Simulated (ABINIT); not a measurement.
NaMgF3 (Pm-3m), treated twice.

```
Na Mg F
1.0
     3.95084    0.00000    0.00000
     0.00000    3.95084    0.00000
     0.00000    0.00000    3.95084
Na Mg F
1 1 3
Direct
  0.00000 0.00000 0.00000
  0.50000 0.50000 0.50000
  0.50000 0.50000 0.00000
  0.50000 0.00000 0.50000
  0.00000 0.50000 0.50000
```

The cell and positions are those that the Materials Project relaxed with its own functionals (PBE, PBE+U or r2SCAN), kept fixed.

The first (ABINIT, G0W0 on LDA, norm-conserving files, 2×2×2 mesh, 60 bands, screening to 106.1 eV, Godby-Needs plasmon pole) moved the gap on the mesh from 5.65 eV to 10.15 eV.

**Question.** What gap does the second give (ABINIT, evGW0 on LDA, norm-conserving files, 2×2×2 mesh, 60 bands, screening to 106.1 eV, Godby-Needs plasmon pole, carried to self-consistency)?

10.76 eV, that is +0.61 eV from the first. Updating the levels in G widens the gap a little.

The 2×2×2 mesh is coarse for this cell, which bears on the long-range parts of exchange and screening.

This is the ideal cubic cell; many perovskites, halides above all, are cubic only on average, and local tilts or off-centring can widen the gap.

Wall times in the study that this comes from, which may hold more runs than are used here (ABINIT, LDA, NaMgF3, 5 atoms, cutoff 38 Ha), all on 4 MPI ranks of Arm Neoverse V1, shared host:

| run | k-mesh | bands | screening cutoff | frequencies | runs | wall time |
| --- | --- | --- | --- | --- | --- | --- |
| SCF | 6×6×6 | – | – | – | 1 | 27 s |
| states at fixed density | 2×2×2 | 66 | – | – | 1 | 8.2 s |
| screening | 2×2×2 | 60 | 3.9 Ha | plasmon pole | 1 | 5.8 s |
| G0W0 self-energy | 2×2×2 | 60 | 3.9 Ha | plasmon pole | 1 | 4.4 s |
| evGW0 self-energy, one cycle | 2×2×2 | 60 | 3.9 Ha | plasmon pole | 3 | 11 s each |

Each time is that of one step. Some steps read the files of earlier runs, which need not all be listed here.

[Paths, hosts, dates, memory and timing lines, banners, echoed tables and standing remarks are left out of the program output.]

[Logs are printed without paths, hosts, clocks, repeated set-up lines and the standing remarks that a program may print on its own settings, such as how far it seeks lower states.]

[Runs of the session that timed out or met a known fault of the program may be left out.]

[Hosts, paths, dates, database ids (printed as entryN), source tags and the programs' standing remarks are cut or masked in the printed files.]

[G0W0 gaps are taken among the corrected bands and points alone; a level outside them can change the order at an edge.]

[Where the unnamed code stands beside ABINIT at settings called matched, ABINIT's density can come from a denser mesh and the files from another edition; pairs whose starting gaps differed by over 0.03 eV were left out, so agreement reads better than it is.]
